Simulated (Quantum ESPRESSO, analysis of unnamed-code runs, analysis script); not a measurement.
# Calculated records

**How much does a low cutoff cost V_O in TiO2 (I4_1/amd)? (Quantum ESPRESSO)**

The cell holds 95 atoms: 32 Ti and 63 O. Cell: a = 10.671 Å, b = 10.671 Å, c = 9.553 Å, α = 90.0°, β = 90.0°, γ = 90.0°. It derives from TiO2 (space group I4_1/amd). Nearest the centre at fractional (0.375, 0.375, 0.458): O69 at 2.15 Å, O46 at 2.16 Å, Ti26 at 2.18 Å, Ti49 at 2.18 Å, Ti8 at 2.20 Å, O17 at 2.70 Å, O42 at 2.70 Å, O18 at 2.70 Å. The cell carries charge +1.

* method: Quantum ESPRESSO plane-wave DFT, PBEsol, GBRV 1.5 PBEsol potentials; relaxation of all atoms of a defect supercell at fixed charge in a uniform background (and 2 further levels or steps)
* program: Quantum ESPRESSO 7.5 and analysis script
* settings of one run: k points zone centre, cutoff 544.228 eV, 385 bands, potential files Ti: ti_pbesol_v1.4.uspp.F.UPF, O: o_pbesol_v1.2.uspp.F.UPF, valence Ti: 12.0, O: 6.0 e, potential kinds Ti: us, O: us, pp set GBRV 1.5 PBEsol, ecut scale 0.9, cell from relaxed with Quantum ESPRESSO at this level in an earlier run
* cost: 8 runs, 66 min in all on 8 MPI ranks of Arm Neoverse V2, shared host (the runs of this entry)
* notes: The cell carries charge +1 in a uniform background. The program’s warnings: negative rho and the system is metallic, specify occupations. Of the steps between neighbouring charges, (+2/+1) (2.14 eV), (+1/0) (2.22 eV) and (0/−1) (2.59 eV) lie outside the gap. Where such a step puts a carrier into a host band, it costs more at these k-points than at the band edge (no band-filling term is applied), and its value means little; where the carrier stays bound, the too small gap or a large relaxation puts the step outside. Limits: sampling at the zone centre alone can move energies of charged and open-shell states by tenths of an eV or more in cells of this size; PBEsol makes the gap too small and tends to spread out bound carriers.
* difference in the gap: 0.003 eV
* largest difference in a level: 0.013 eV
* largest difference in a formation energy: 0.100 eV

The corrected levels differ by at most 0.013 eV, at (+2/+1), the gaps by 0.003 eV and the formation energies by 0.100 eV. The cutoff of 27 Ry gives no stable level inside the gap between charges −1 and +2, with (+2/+1) at 2.12 (just past the conduction bottom) eV from the valence top, in a gap of 2.10 eV (charges −1 to +2 were run).

[Hosts, paths, dates, database ids (printed as entryN), source tags and the programs' standing remarks are cut or masked in the printed files.]
